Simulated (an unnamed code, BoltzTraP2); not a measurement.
# SnO2 (Cassiterite): band edges, effective masses and transport

Wanted: the gap, valleys, effective masses and constant-relaxation-time transport of SnO2 (Cassiterite).

Method: DFT LDA, scalar-relativistic, plane waves, PAW, in the unnamed code.

**What experiment says.**

“Tunable Transparent Conductors Based on SnO2: Theoretical and Experimental Studies of Codoping” (2024, pmc:11656248) quotes from earlier work for SnO2, rutile (undoped SnO2, value from earlier experiment): band gap (band gap of undoped SnO2, quoted experimental value) about 3.6 eV [Literature value quoted in passing in the theory part as a benchmark; sample form …].

## 1. Starting point

The structure is tetragonal, space group P4_2/mnm (No. 136). Conventional cell: a = 4.738 Å, b = 4.738 Å, c = 3.187 Å, α = 90.00°, β = 90.00°, γ = 90.00°. Nearest to Sn lie 6 O at 2.05 to 2.06 Å. Nearest to O lie 3 Sn at 2.05 to 2.06 Å. Farther neighbours and most contacts between anions are not listed.

Coordinates:

```cif
data_structure
_symmetry_space_group_name_H-M 'P 1'
_symmetry_Int_Tables_number 1
_cell_length_a 4.7380
_cell_length_b 4.7380
_cell_length_c 3.1865
_cell_angle_alpha 90.000
_cell_angle_beta 90.000
_cell_angle_gamma 90.000
_cell_volume 71.53
loop_
_atom_site_label
_atom_site_type_symbol
_atom_site_fract_x
_atom_site_fract_y
_atom_site_fract_z
_atom_site_occupancy
Sn1 Sn 0.00000 0.00000 0.00000 1
Sn2 Sn 0.50000 0.50000 0.50000 1
O3 O 0.30710 0.30710 0.00000 1
O4 O 0.19290 0.80710 0.50000 1
O5 O 0.69290 0.69290 0.00000 1
O6 O 0.80710 0.19290 0.50000 1
```

## 2. A first look on a coarse mesh

A coarse mesh with broad smearing shows cheaply whether there is a gap and how far the cell is from rest. The later settings follow from it.

input.yaml reads:

```yaml
crystal:
  lattice:
    - [4.738, 0.0, 0.0]
    - [0.0, 4.738, 0.0]
    - [0.0, 0.0, 3.1865]
  atoms:
    - { symbol: Sn, position: [0.0, 0.0, 0.0] }
    - { symbol: Sn, position: [0.5, 0.5, 0.5] }
    - { symbol: O, position: [0.3071, 0.3071, 0.0] }
    - { symbol: O, position: [0.1929, 0.8071, 0.5] }
    - { symbol: O, position: [0.6929, 0.6929, 0.0] }
    - { symbol: O, position: [0.8071, 0.1929, 0.5] }
kpoints:
  mp_grid: { grid: [4, 4, 6] }
hamiltonian:
  xc: lda
scf:
  occupations: { method: gaussian, width: 0.05 }
output:
  forces: true
  stress: true
  eigenvalues: true
```

Command:

```
dft run input.yaml --threads 4 --pin off --max-ram 9216MiB --backend cpu --events-out ev --progress --plain --runs-dir out
```

Numbers of over 12 decimals in the logs are rounded to 6 here.

The program printed:

```text
Engine: dft, aarch64-unknown-linux-gnu
Pseudopotentials: kind: paw
Pseudopotential: Sn, paw, valence charge 14, recommended cutoff 420 eV (normal), Sn.paw
Pseudopotential: O, paw, valence charge 6, recommended cutoff 420 eV (normal), O.paw
Functional definition: SPW92
  exchange = slater_x
  correlation = pw_c
Crystal: 6 atoms, lattice volume = 71.533 Å³
Basis set: ecut = 420 eV, 1411 PW (Γ)
Bands: 32, of which v1, the nominal top of the filled ones, is band 26 counted from 1 (25 counted from 0)
Symmetry: 16 space group operations
Space group: P42/mnm (ITA 136), of the structure as read, at distance tolerance 4.2e-5 Å
k-points: 24 of 96
Non-local potential: Sn, projectors of the file, l = 0: 2, l = 1: 2, l = 2: 2, l = 3: 2
Non-local potential: O, projectors of the file, l = 0: 2, l = 1: 2, l = 2: 1
PAW form: soft (Blöchl's): semilocal exchange-correlation on the pseudo side does not see the compensation charge
PAW frozen core: Sn, regenerated for the run's functional, and the local potential with it (the file was generated under x = pbe(κ = 0.804, μ = 0.219515), c = pbe(β = 0.066725))
PAW frozen core: O, regenerated for the run's functional, and the local potential with it (the file was generated under x = pbe(κ = 0.804, μ = 0.219515), c = pbe(β = 0.066725))
PAW one-centre angular grid: Sn, 590 points (default); XC on 64 Gauss nodes
PAW one-centre angular grid: O, 110 points (default); XC on 64 Gauss nodes
Initial density: superposition of atomic densities (neutral atoms: chi_scale 0, normalization atom), corrected by the library's trained network
Initial wavefunctions: pseudopotential atomic-orbital guess
Functional: x = slater, c = lda
SCF iter   1: F=—  HF=-13980.421636 eV  |F-HF|=—  |Δ(HF+E_count)|=         —  Δρ=1.88e-2  dr2=2.10e-1  ethr=1.77e-3  ⟨swp⟩=5.9  Hψ=3341  notcnv=0  defer=2
preconditioner: auto → Resta (q_TF=auto, 2.587 Å⁻¹)  ε∞=3.7  [insulator: Δε(μ)=0.964 eV  Ē_g=19.406 eV  σ=0.050 eV  W_gap=1.00  n_scr=18 (ndim 8)  ℏωp=31.7 eV  f_vac=0.027  D(μ)=0.00/eV (n_scr^D=0)  ε∞_Penn≈3.7]
SCF iter   2: F=—  HF=-13980.360468 eV  |F-HF|=—  |Δ(HF+E_count)|=   6.12e-2  Δρ=4.90e-3  dr2=6.80e-3  ethr=4.04e-4  ⟨swp⟩=2.3  Hψ=1322  notcnv=0  defer=42
SCF iter   3: F=—  HF=-13980.358105 eV  |F-HF|=—  |Δ(HF+E_count)|=   2.36e-3  Δρ=2.10e-3  dr2=1.69e-3  ethr=1.31e-5  ⟨swp⟩=2.5  Hψ=1283  notcnv=0  defer=18
automatic band count: iteration 3 solves 31 bands in place of 32: the levels show a gap, and the empty bands left out lie too high to hold charge; the band table lists the bands solved (type scf.n_extra_bands for more)
SCF iter   4: F=—  HF=-13980.357559 eV  |F-HF|=—  |Δ(HF+E_count)|=   5.46e-4  Δρ=3.70e-4  dr2=7.14e-5  ethr=3.26e-6  ⟨swp⟩=2.0  Hψ=1313  notcnv=0  defer=18
SCF iter   5: F=—  HF=-13980.357555 eV  |F-HF|=—  |Δ(HF+E_count)|=   3.59e-6  Δρ=7.69e-5  dr2=3.02e-6  ethr=1.37e-7  ⟨swp⟩=1.5  Hψ=824  notcnv=0  defer=18
SCF iter   6: F=-13980.357556 eV  HF=-13980.357556 eV  |F-HF|=4.54e-8  |Δ(HF+E_count)|=   8.15e-7  Δρ=1.20e-5  dr2=9.57e-8  ethr=1.92e-10  ⟨swp⟩=7.8  Hψ=3819  notcnv=0
SCF 1 converged in 6 iterations: F = -13980.357556 eV  dr2 = 9.57e-8
  greatest PAW one-centre occupation: 0.998 electrons in one spin orbital (limit 2), on the Sn atom at site 1 (counted from 0), in its partial waves of l = 2
SCF converged after 6 iterations
Free energy (F): -13980.357556 eV
Harris-Foulkes:  -13980.357556 eV  (|F-HF|=4.54e-8)
Internal energy: -13980.357556 eV  (E = F + TS)
E sigma→0 (E₀):  -13980.357556 eV
Fermi energy:    9.726940 eV
--- Per-component energies (eV) ---
  E_band       = -131.414441
  E_kinetic    = 1081.119421
  E_local      = -2867.979282  (includes V_loc(G=0)·N_el)
  E_nonlocal   = 150.979428
  E_hartree    = 1481.723052
  E_xc         = -1041.950949
  E_vxc        = -564.363243  (∫ρ·V_xc dr)
  E_paw        = -8602.645117  (= ΣΔE_a)
  E_vpaw       = -894.646487  (= ΣTr[D̂ρ^β])
  E_aug_tail   = 0.010187  (compensation charges beyond the density's cutoff)
  E_ewald      = -4182.851779
  E_core_change = 1.237482  (= ΣΔE_core)
  E_smearing   = -0.000000  (= −TS)
  E_closure    = 0.000000  (closes the sum)
  Σ components = -13980.357556   (vs F -13980.357556, Δ=0.00e0)
--- Forces (eV/Å), atoms counted from 1 ---
  atom   1  Sn     0.00000000     0.00000000     0.00000000
  atom   2  Sn    -0.00000000    -0.00000000    -0.00000000
  atom   3  O     -0.10917097    -0.10917097     0.00000000
  atom   4  O      0.10917097    -0.10917097    -0.00000000
  atom   5  O      0.10917097     0.10917097    -0.00000000
  atom   6  O     -0.10917097     0.10917097     0.00000000
  max |Σ_I F_I| component: 5.55e-17 eV/Å
--- Stress (GPa, compression-positive) ---
       -1.097913       0.000000       0.000000
        0.000000      -1.097913       0.000000
        0.000000       0.000000      -0.068253
  P = ⅓ Tr σ = -0.7547 GPa (-7.547 kbar)
--- Band table (eV; the first three rows and the last of 24) ---
  k-point 0: bands = [... 22 lower, 7.9026, 8.3624, 8.3624, 9.1601, 10.2938, 15.0670, 15.2711, 15.2711, ... 1 higher]
  k-point 1: bands = [... 22 lower, 6.9620, 8.3850, 8.3850, 8.9235, 11.7933, 15.5788, 16.3621, 16.3621, ... 1 higher]
  k-point 2: bands = [... 22 lower, 6.6883, 8.1502, 8.1502, 8.2877, 13.8186, 15.8896, 17.7308, 18.3356, ... 1 higher]
  k-point 23: bands = [... 22 lower, 8.1647, 8.1647, 8.3145, 8.3145, 13.8710, 13.8710, 17.7629, 17.7629, ... 1 higher]
```

Elapsed: 0.93 s, on 4 threads of Arm Neoverse V2, shared host; peak memory 0.37 GiB.

A gap read on the k-mesh alone can miss the band edges.

This step gave:

```
free energy                         : -13980.3576 eV
pressure                            : -0.7547 GPa
energy per atom                     : -2330.0596 eV
volume per atom                     : 11.92 Å³
VBM k                               : 0, 0, 0
CBM k                               : 0, 0, 0
gap on the ground-state mesh        : 1.134 eV
direct gap on the ground-state mesh : 1.134 eV
```

Force by atom:

```
atom  x (eV/Å)  y (eV/Å)  z (eV/Å)   size
 Sn1     0.000     0.000     0.000  0.000
 Sn2     0.000     0.000     0.000  0.000
  O3    -0.109    -0.109     0.000  0.154
  O4     0.109    -0.109     0.000  0.154
  O5     0.109     0.109     0.000  0.154
  O6    -0.109     0.109     0.000  0.154
```

The cell starts near rest (-0.8 GPa), and the mesh shows a gap of 1.13 eV.

## 3. Run at the given cell

The cell keeps its given size, so that the results do not carry the functional's error in volume. The ions relax in it.

input.yaml, the sections that differ from step 2:

```yaml
kpoints:
  mp_grid: { grid: [6, 6, 8] }
scf:
  occupations: { method: gaussian, width: 0.02 }
output:
  forces: true
  stress: true
  eigenvalues: true
  populations: true
  write_density: true
  write_potential: true
  elf: true
  volumetric_format: npy
relax:
  adjacent_minimum: "off"
  f_tol: 0.001
  max_steps: 60
# crystal, hamiltonian: as in step 2
```

The program printed:

```text
Warning: output.stress: scf.convergence.dr2_threshold = 1e-9 eV (the default of a walk held to its f_tol) is looser than the 6e-10 eV advised for a printed stress (1e-10 eV for each atom of the cell: 6). What an SCF threshold leaves in a stress goes as its square root, and in the free energy as the threshold itself, and one threshold admits the most on a small cell: [figures from the program's tests cut] Every solve  [...]
[...]
Crystal: 6 atoms, lattice volume = 71.533 Å³
Basis set: ecut = 420 eV, 1411 PW (Γ)
Bands: 32, of which v1, the nominal top of the filled ones, is band 26 counted from 1 (25 counted from 0)
Symmetry: 16 space group operations
[...]
k-points: 50 of 288
[...]
SCF iter   1: F=—  HF=-13980.423550 eV  |F-HF|=—  |Δ(HF+E_count)|=         —  Δρ=1.88e-2  dr2=2.11e-1  ethr=1.77e-3  ⟨swp⟩=6.4  Hψ=7125  notcnv=0
[...]
SCF iter   6: F=-13980.359096 eV  HF=-13980.359096 eV  |F-HF|=2.13e-8  |Δ(HF+E_count)|=   7.53e-7  Δρ=7.78e-6  dr2=6.18e-8  ethr=1.92e-10  ⟨swp⟩=12.8  Hψ=12486  notcnv=0
SCF 1 converged in 6 iterations: F = -13980.359096 eV  dr2 = 6.18e-8
[...]
relax step   1: F+E_penalty+E_count = -13980.35909563 eV  Δ(F+E_penalty+E_count) = +0.000e0 eV  max|allowed force component| = 1.096e-1 eV/Å  Δτ_max = 0.0000 Å  (6 SCF iters, dr2 threshold 1.00e-7 eV, accepted)
[...]
iter 1 solved again at ethr=3.76e-7 eV; its pass at ethr=3.10e-3 eV (dr2=1.96e-4 eV) is discarded
[...]
SCF iter   4: F=-13980.361002 eV  HF=-13980.361002 eV  |F-HF|=6.06e-8  |Δ(HF+E_count)|=   3.60e-7  Δρ=2.13e-5  dr2=1.75e-7  ethr=1.44e-9  ⟨swp⟩=14.4  Hψ=13082  notcnv=0
SCF 2 converged in 4 iterations: F = -13980.361002 eV  dr2 = 1.75e-7
[...]
relax step   2: F+E_penalty+E_count = -13980.36100166 eV  Δ(F+E_penalty+E_count) = -1.906e-3 eV  max|allowed force component| = 3.380e-2 eV/Å  Δτ_max = 0.0047 Å  (4 SCF iters, dr2 threshold 7.50e-7 eV, accepted)
SCF iter   1: F=—  HF=-13980.361217 eV  |F-HF|=—  |Δ(HF+E_count)|=         —  Δρ=3.39e-4  dr2=3.87e-5  ethr=7.65e-7  ⟨swp⟩=2.0  Hψ=3811  notcnv=0  defer=91
[...]
SCF iter   4: F=-13980.361204 eV  HF=-13980.361204 eV  |F-HF|=9.04e-9  |Δ(HF+E_count)|=   6.38e-8  Δρ=9.26e-6  dr2=3.32e-8  ethr=1.37e-10  ⟨swp⟩=13.4  Hψ=11927  notcnv=0
SCF 3 converged in 4 iterations: F = -13980.361204 eV  dr2 = 3.32e-8
relax step   3: F+E_penalty+E_count = -13980.36120391 eV  Δ(F+E_penalty+E_count) = -2.023e-4 eV  max|allowed force component| = 2.649e-4 eV/Å  Δτ_max = 0.0021 Å  (4 SCF iters, dr2 threshold 7.14e-8 eV, accepted)
[...]
SCF iter   4: F=-13980.361204 eV  HF=-13980.361204 eV  |F-HF|=3.82e-11  |Δ(HF+E_count)|=  3.38e-10  Δρ=4.07e-7  dr2=1.19e-10  ethr=1.92e-12  ⟨swp⟩=7.2  Hψ=8356  notcnv=0
SCF 4 converged in 4 iterations: F = -13980.361204 eV  dr2 = 1.19e-10
relax step   4: F+E_penalty+E_count = -13980.36120392 eV  Δ(F+E_penalty+E_count) = -5.184e-9 eV  max|allowed force component| = 2.841e-4 eV/Å  Δτ_max = 0.0000 Å  (4 SCF iters, accepted)
SCF converged after 4 iterations
Free energy (F): -13980.361204 eV
[...]
Internal energy: -13980.361204 eV  (E = F + TS)
E sigma→0 (E₀):  -13980.361204 eV
Fermi energy:    9.719519 eV
[...]
--- Forces (eV/Å), atoms counted from 1 ---
  atom   1  Sn     0.00000000    -0.00000000     0.00000000
  atom   2  Sn    -0.00000000    -0.00000000    -0.00000000
  atom   3  O     -0.00028410    -0.00028410     0.00000000
  atom   4  O      0.00028410    -0.00028410    -0.00000000
  atom   5  O      0.00028410     0.00028410    -0.00000000
  atom   6  O     -0.00028410     0.00028410     0.00000000
  max |Σ_I F_I| component: 1.73e-18 eV/Å
--- Stress (GPa, compression-positive) ---
       -1.213253       0.000000       0.000000
        0.000000      -1.213253       0.000000
        0.000000       0.000000      -0.483599
  P = ⅓ Tr σ = -0.9700 GPa (-9.700 kbar)
--- Band table (eV; the first three rows and the last of 50) ---
  k-point 0: bands = [... 22 lower, 7.8988, 8.3612, 8.3612, 9.1634, 10.2756, 15.1035, 15.2598, 15.2598, ... 2 higher]
  k-point 1: bands = [... 22 lower, 7.3100, 8.3962, 8.3962, 9.0284, 11.2440, 15.4217, 15.9163, 15.9163, ... 2 higher]
  k-point 2: bands = [... 22 lower, 6.6107, 8.2964, 8.2964, 8.6465, 12.8363, 15.8844, 17.3494, 17.3494, ... 2 higher]
  k-point 49: bands = [... 22 lower, 8.1789, 8.1789, 8.3162, 8.3162, 13.8125, 13.8125, 17.7966, 17.7966, ... 2 higher]
--- Relaxed structure (4 steps of the walk, 4 accepted, 0 SCFs on fresh bases) ---
  F+E_penalty+E_count = -13980.36120392 eV   max|allowed force component| = 2.841e-4 eV/Å
  atoms:
    - { symbol: Sn, position: [0, 0, 0] }
    - { symbol: Sn, position: [0.500000, 0.500000, 0.5] }
    - { symbol: O, position: [0.306085, 0.306085, 0] }
    - { symbol: O, position: [0.193915, 0.806085, 0.5] }
    - { symbol: O, position: [0.693915, 0.693915, 0] }
    - { symbol: O, position: [0.806085, 0.193915, 0.5] }
--- Löwdin populations: 6 sites ---
  site symbol       q [e]
     0     Sn     12.3124
     1     Sn     12.3124
     2      O      6.7760
     3      O      6.7760
     4      O      6.7760
     5      O      6.7760
  spilling = 0.005219 (of n_electrons = 52.000000)
```

It took 5.7 s on 4 threads; peak memory 0.44 GiB.

The steps of the relaxation:

```
step  energy less that of the first step (eV)  largest force component (eV/Å)
   1                                   0.0000                          0.1096
   2                                  -0.0019                          0.0338
   3                                  -0.0021                          0.0003
   4                                  -0.0021                          0.0003
```

The run keeps the 16 symmetry operations that it works with, so distortions that break them were not tested.

Final coordinates:

```xyz
6
Lattice="4.7380 0.0000 0.0000 0.0000 4.7380 0.0000 0.0000 0.0000 3.1865" Properties=species:S:1:pos:R:3 pbc="T T T"
Sn    0.0000    0.0000    0.0000
Sn    2.3690    2.3690    1.5933
O     1.4502    1.4502    0.0000
O     0.9188    3.8192    1.5933
O     3.2878    3.2878    0.0000
O     3.8192    0.9188    1.5933
```

Numbers from this step:

* free energy: -13980.3612 eV
* pressure: -0.9700 GPa
* energy per atom: -2330.0602 eV
* gap on the ground-state mesh: 1.112 eV
* direct gap on the ground-state mesh: 1.112 eV

Valence density in the ab plane at fractional z = 0.000, with atoms of Sn and O within 0.2 Å of it. It is the smooth field of the valence electrons, not physical close to the nuclei.

Values in e/Å³, 14 rows by 14 columns, each cell a mean:
```
11  5  1  0  0  0  0  0  0  0  0  1  3  8
 3  2  1  0  0  0  0  0  0  1  1  1  1  3
 1  0  0  0  0  0  0  0  1  3  3  1  1  1
 0  0  0  0  0  0  0  1  3  6  6  3  1  0
 0  0  0  0  0  0  0  1  3  6  6  3  1  0
 0  0  0  0  0  0  0  0  1  3  3  1  0  0
 0  0  0  0  0  0  0  0  0  1  1  0  0  0
 0  0  0  1  2  1  1  0  0  0  0  0  0  0
 0  0  1  3  5  4  1  0  0  0  0  0  0  0
 0  0  1  5  7  5  2  0  0  0  0  0  0  0
 0  0  1  3  5  3  1  0  0  0  0  0  0  0
 2  1  1  1  1  1  0  0  0  0  0  0  1  1
 7  4  1  0  0  0  0  0  0  0  0  0  2  5
15  7  2  0  0  0  0  0  0  0  0  1  3 11
```
Columns run along a (4.7 Å), rows up along b (4.7 Å). Atoms in or near the plane, at fractional coordinates: Sn at (0.00, 0.00), O at (0.31, 0.31), O at (0.69, 0.69).

Electrostatic potential energy in the ab plane at fractional z = 0.000, with atoms of Sn and O within 0.2 Å of it. With pseudopotentials it is smooth inside the atoms' cores, unlike the true potential.

Values in eV, 14 rows by 14 columns, each cell a mean:
```
 28  16  -6   2  11  14  16  16  15  14   9  -4   1  25
  5  -4  -5   7  12  14  16  16  14  10   7   1  -6   1
 -5  -2   5  11  13  14  15  14   3 -15 -17  -3   1  -4
  8   9  11  13  14  14  14  11 -16 -33 -33 -17   7   9
 13  13  14  14  14  13  12   9 -17 -33 -33 -15  10  14
 15  15  15  15  14  12  11  10  -1 -17 -16   3  14  15
 16  16  16  14  13  11  11  10  10   9  11  14  16  16
 16  16  14   4  -6  -1   9  11  11  12  14  15  16  16
 14  14   7 -20 -31 -25  -1  11  12  13  14  14  14  14
 11  11   0 -29 -34 -31  -6  13  14  14  14  13  12  11
  1   4   2 -21 -29 -20   4  14  15  14  13  11   7   2
 -4  -6  -1   2   0   7  14  16  15  14  11   5  -5  -6
 22   8  -6   4  11  14  16  16  15  13   9  -2  -4  16
 28  22  -4   1  11  14  16  16  15  13   8  -5   5  28
```
Columns run along a (4.7 Å; values clipped at the 3rd and 97th percentile), rows up along b (4.7 Å). Atoms in or near the plane, at fractional coordinates: Sn at (0.00, 0.00), O at (0.31, 0.31), O at (0.69, 0.69).

ELF in the ab plane at fractional z = 0.000, with atoms of Sn and O within 0.2 Å of it. It is the smooth field of the valence electrons, not physical close to the nuclei.

Values, 14 rows by 14 columns, each cell a mean:
```
0.01 0.07 0.21 0.16 0.07 0.03 0.02 0.09 0.25 0.32 0.25 0.20 0.14 0.03
0.13 0.19 0.21 0.13 0.06 0.03 0.07 0.39 0.65 0.72 0.64 0.37 0.20 0.14
0.21 0.19 0.14 0.09 0.04 0.03 0.18 0.65 0.83 0.82 0.79 0.70 0.37 0.20
0.11 0.10 0.07 0.04 0.03 0.05 0.25 0.72 0.80 0.56 0.52 0.79 0.64 0.25
0.06 0.04 0.03 0.03 0.03 0.05 0.19 0.62 0.75 0.53 0.56 0.82 0.72 0.32
0.03 0.03 0.06 0.11 0.13 0.10 0.10 0.38 0.67 0.75 0.80 0.83 0.65 0.25
0.02 0.10 0.31 0.50 0.51 0.34 0.14 0.14 0.38 0.62 0.72 0.65 0.39 0.09
0.06 0.34 0.69 0.82 0.80 0.71 0.46 0.14 0.10 0.19 0.25 0.18 0.07 0.02
0.12 0.49 0.80 0.80 0.62 0.69 0.71 0.34 0.10 0.05 0.05 0.03 0.03 0.03
0.14 0.47 0.79 0.70 0.36 0.62 0.80 0.51 0.13 0.03 0.03 0.04 0.06 0.07
0.17 0.29 0.65 0.78 0.70 0.80 0.82 0.50 0.11 0.03 0.04 0.09 0.13 0.16
0.18 0.20 0.32 0.65 0.79 0.80 0.69 0.31 0.06 0.03 0.07 0.14 0.21 0.21
0.04 0.10 0.20 0.29 0.47 0.49 0.34 0.10 0.03 0.04 0.10 0.19 0.19 0.07
0.00 0.04 0.18 0.17 0.14 0.12 0.06 0.02 0.03 0.06 0.11 0.21 0.13 0.01
```
Columns run along a (4.7 Å), rows up along b (4.7 Å). Atoms in or near the plane, at fractional coordinates: Sn at (0.00, 0.00), O at (0.31, 0.31), O at (0.69, 0.69).

[end of part 1 of 4]

[Launcher and loader lines and one remark on files are left out of these logs.]

[Logs are printed without paths, hosts, clocks, repeated set-up lines and the standing remarks that a program may print on its own settings, such as how far it seeks lower states.]

[Hosts, paths, dates, database ids (printed as entryN), source tags and the programs' standing remarks are cut or masked in the printed files.]
